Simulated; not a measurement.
# Collinear magnetic orders of Li2CrCl4, part 2 of 2

Aim: find out whether Li2CrCl4 carries moments, and which collinear order costs least.

Plane-wave spin-polarised DFT; first run at LDA; each input names its own settings.

So far, largest site moment (μB): step 2 (start 1: ferro +) 3.35; step 3 (order 2, typed as antiferro q=(1/2,1/2,1/2) +−) 3.34; step 4 (order 3, typed as antiferro q=(0,1/2,0) +−) 3.35.

In doubt: couplings from runs with rigid moments are approximate, which bears on exchange couplings and what follows from them.

### Step 5. Run 4 (antiferro q=(0,0,1/2) +−)

Level of this step: LDA; plane-wave spin-polarised DFT, collinear, default PAW files, self-consistent single point.

The density is converged from the given moments; the state reached depends on that start.

The cell is doubled to 14 atoms to hold this order.

This run holds the same structure in another cell (b 12.616 → 6.308 Å, c 3.798 → 7.596 Å).

Input file input.yaml:

```yaml
crystal:
  lattice:
    - [3.743567, -5.077206, 0.0]
    - [3.743567, 5.077206, 0.0]
    - [-0.724678, 0.0, 7.560886]
  atoms:
    - { symbol: Li, position: [0.0, 0.5, 0.25] }
    - { symbol: Li, position: [0.0, 0.5, 0.75] }
    - { symbol: Li, position: [0.5, 0.0, 0.25] }
    - { symbol: Li, position: [0.5, 0.0, 0.75] }
    - { symbol: Cr, position: [0.0, 0.0, 0.0], spin: 3.0 }
    - { symbol: Cr, position: [0.0, 0.0, 0.5], spin: -3.0 }
    - { symbol: Cl, position: [0.241772, 0.241772, 0.2321315] }
    - { symbol: Cl, position: [0.241772, 0.241772, 0.7321315] }
    - { symbol: Cl, position: [0.236769, 0.763231, 0.0] }
    - { symbol: Cl, position: [0.236769, 0.763231, 0.5] }
    - { symbol: Cl, position: [0.758228, 0.758228, 0.2678685] }
    - { symbol: Cl, position: [0.758228, 0.758228, 0.7678685] }
    - { symbol: Cl, position: [0.763231, 0.236769, 0.0] }
    - { symbol: Cl, position: [0.763231, 0.236769, 0.5] }
magnetization:
  spin_polarized: true
kpoints:
  mp_grid: { grid: [6, 6, 4] }
hamiltonian:
  xc: lda
scf:
  occupations: { method: fermi_dirac, width: 0.02 }
  lower_state_search: "off"
checkpoint:
  write: ground.run
  compress: false
  write_wavefunctions: false
  write_every: 100000
```

Command:

```sh
dft run input.yaml --threads 4 --pin off --max-ram 8192MiB --backend cpu --events-out ev --progress --plain --runs-dir out
```

Numbers of over 12 decimals in the logs are rounded to 6 here.

The log of the run:

```text
[...]
Crystal: 14 atoms, lattice volume = 287.417 Å³
Basis set: ecut = 420 eV, 5605 PW (Γ)
Bands: 65, of which v1, the nominal top of the filled ones, is band 48 counted from 1 (47 counted from 0)
Symmetry: 4 space group operations
[...]
k-points: 47 of 144
[...]
Starting moments: Σ|m| = 6 μB on 2 of 14 sites
[...]
Free energy (F): -15824.066714 eV
[...]
Internal energy: -15824.066714 eV  (E = F + TS)
E sigma→0 (E₀):  -15824.066714 eV
Entropy (-TS):   -0.000000 eV (-0.000 meV/atom)
Fermi energy:    4.866195 eV
[...]
[key lines of the parts left out:]
SCF converged after 12 iterations
Magnetization: 0.0000 μB (48.0000 up, 48.0000 down)
```

Run time: 19 s. Hardware: 4 threads of Arm Neoverse V1, shared host; peak memory 1.4 GiB.

The run ends antiferromagnetic, with moments up to 3.33 μB, 2.56 meV an atom below the first run in free energy.

### Step 6. Run 5 (antiferro q=(1/2,1/2,0) +−)

This order needs a doubled cell of 14 atoms.

This run holds the same structure in another cell (a 6.308 → 12.616 Å, b 6.308 → 7.487 Å, c 7.596 → 3.798 Å, α 93.2 → 95.5°, γ 107.2 → 53.6°).

input.yaml, the sections that differ from step 5:

```yaml
crystal:
  lattice:
    - [7.487134, -10.154412, 0.0]
    - [7.487134, 0.0, 0.0]
    - [-0.362339, 0.0, 3.780443]
  atoms:
    - { symbol: Li, position: [0.75, 0.5, 0.5] }
    - { symbol: Li, position: [0.25, 0.5, 0.5] }
    - { symbol: Li, position: [0.25, 0.0, 0.5] }
    - { symbol: Li, position: [0.75, 0.0, 0.5] }
    - { symbol: Cr, position: [0.0, 0.0, 0.0], spin: 3.0 }
    - { symbol: Cr, position: [0.5, 0.0, 0.0], spin: -3.0 }
    - { symbol: Cl, position: [0.0, 0.241772, 0.464263] }
    - { symbol: Cl, position: [0.5, 0.241772, 0.464263] }
    - { symbol: Cl, position: [0.736769, 0.763231, 0.0] }
    - { symbol: Cl, position: [0.236769, 0.763231, 0.0] }
    - { symbol: Cl, position: [0.0, 0.758228, 0.535737] }
    - { symbol: Cl, position: [0.5, 0.758228, 0.535737] }
    - { symbol: Cl, position: [0.263231, 0.236769, 0.0] }
    - { symbol: Cl, position: [0.763231, 0.236769, 0.0] }
kpoints:
  mp_grid: { grid: [3, 6, 8] }
# magnetization, hamiltonian, scf, checkpoint: as in step 5
```

The log of the run:

```text
[...]
Crystal: 14 atoms, lattice volume = 287.417 Å³
Basis set: ecut = 420 eV, 5615 PW (Γ)
Bands: 65, of which v1, the nominal top of the filled ones, is band 48 counted from 1 (47 counted from 0)
Symmetry: 4 space group operations
[...]
k-points: 52 of 144
[...]
Starting moments: Σ|m| = 6 μB on 2 of 14 sites
[...]
Free energy (F): -15824.028434 eV
[...]
Internal energy: -15824.028433 eV  (E = F + TS)
E sigma→0 (E₀):  -15824.028434 eV
Entropy (-TS):   -0.000001 eV (-0.000 meV/atom)
Fermi energy:    4.951933 eV
[...]
[key lines of the parts left out:]
SCF converged after 12 iterations
Magnetization: 0.0000 μB (48.0000 up, 48.0000 down)
```

The job ended after 25 s (4 threads; peak memory 1.5 GiB; 99 s of CPU time).

The run ends antiferromagnetic, with moments up to 3.35 μB, 0.171 meV an atom above the first run in free energy.

### Step 7. The states side by side

Lowest of the starts tried; no proof of the ground state. Ranking, by row:

| typed order | final state | order kept | energy over the lowest (meV an atom) | energy (meV a magnetic atom) | largest moment (μB) | net moment (μB a cell) | atoms |
| --- | --- | --- | --- | --- | --- | --- | --- |
| antiferro q=(1/2,1/2,1/2) +- | antiferromagnetic | yes | 0 | 0 | 3.335 | 0 | 14 |
| antiferro q=(0,0,1/2) +- | antiferromagnetic | yes | 0.135 | 0.947 | 3.334 | 0 | 14 |
| ferro + | ferromagnetic | yes | 2.699 | 18.89 | 3.355 | 4 | 7 |
| antiferro q=(1/2,1/2,0) +- | antiferromagnetic | yes | 2.87 | 20.09 | 3.353 | 0 | 14 |
| antiferro q=(0,1/2,0) +- | antiferromagnetic | yes | 2.929 | 20.5 | 3.354 | 0 | 14 |

### Step 8. Check by the couplings

Couplings from a run on the lowest state (rigid moments), the nearest shells, then any above a tenth of the largest J:

| pair | distance (Å) | mean J (meV) | range within the shell (meV) |
| --- | --- | --- | --- |
| Cr–Cr | 3.80 | -4.88 | 0 |
| Cr–Cr | 6.31 | 0.00147 | 0 |
| Cr–Cr | 7.18 | -0.0765 | 0 |
| Cr–Cr | 7.49 | 0.192 | 0 |
| Cr–Cr | 7.55 | 0.198 | 0 |
| Cr–Cr | 7.60 | 0.325 | 0 |
| Cr–Cr | 8.07 | 0.0623 | 0 |
| Cr–Cr | 8.71 | -0.0186 | 0 |

With E = −Σ J e·e over ordered pairs, summed pair by pair out to 11.16 Å, the orders cost (meV a magnetic atom):

| typed order | self-consistent | from the couplings |
| --- | --- | --- |
| antiferro q=(1/2,1/2,1/2) +- | 0.0 | 0.0 |
| antiferro q=(0,0,1/2) +- | 0.9 | 1.0 |
| ferro + | 18.9 | 19.4 |
| antiferro q=(1/2,1/2,0) +- | 20.1 | 20.3 |
| antiferro q=(0,1/2,0) +- | 20.5 | 20.8 |

### Step 9. Summary of results

| Quantity | Value |
| --- | --- |
| lowest state found | antiferromagnetic (typed antiferro q=(1/2,1/2,1/2) +−) |
| largest site moment in that state | 3.34 μB |
| net moment a cell in that state | 0 μB |
| next state | antiferromagnetic, 0.947 meV a magnetic atom higher |

What this shows: Of the runs that finished, the antiferromagnetic state from the start «antiferro q=(1/2,1/2,1/2) +−» lies lowest, with moments up to 3.34 μB, 0.95 meV a magnetic atom below the next, another antiferromagnetic state. The two lowest states lie so close that the mesh, the functional or spin–orbit coupling could swap them. The moments on Cr change by no more than 1 % between the orders, so they keep their size. The couplings rank the orders as the self-consistent runs do; the largest miss is 0.472 meV, on an order at 18.9 meV.

What this leaves open: The k meshes of the cells are not all equivalent, which blurs small differences. Only 5 distinct collinear end states were compared; further patterns, canted and longer-period orders are not in the ranking. The cell is a computed entry of a database, at its computed volume; whether it is the phase that this substance takes at low temperature was not checked, so the results belong to this structure alone. The program's own search for lower states was off in the run that this rests on.

[Logs and program files are shortened in this print: banners, set-up blocks, solver, clock and traceback lines can be left out without a mark of their own.]

[Logs are printed without paths, hosts, clocks, repeated set-up lines and the standing remarks that a program may print on its own settings, such as how far it seeks lower states.]

[Hosts, paths, dates, database ids (printed as entryN), source tags and the programs' standing remarks are cut or masked in the printed files.]

[Where a cell is said to come from a database of computed structures, the database is the Materials Project.]
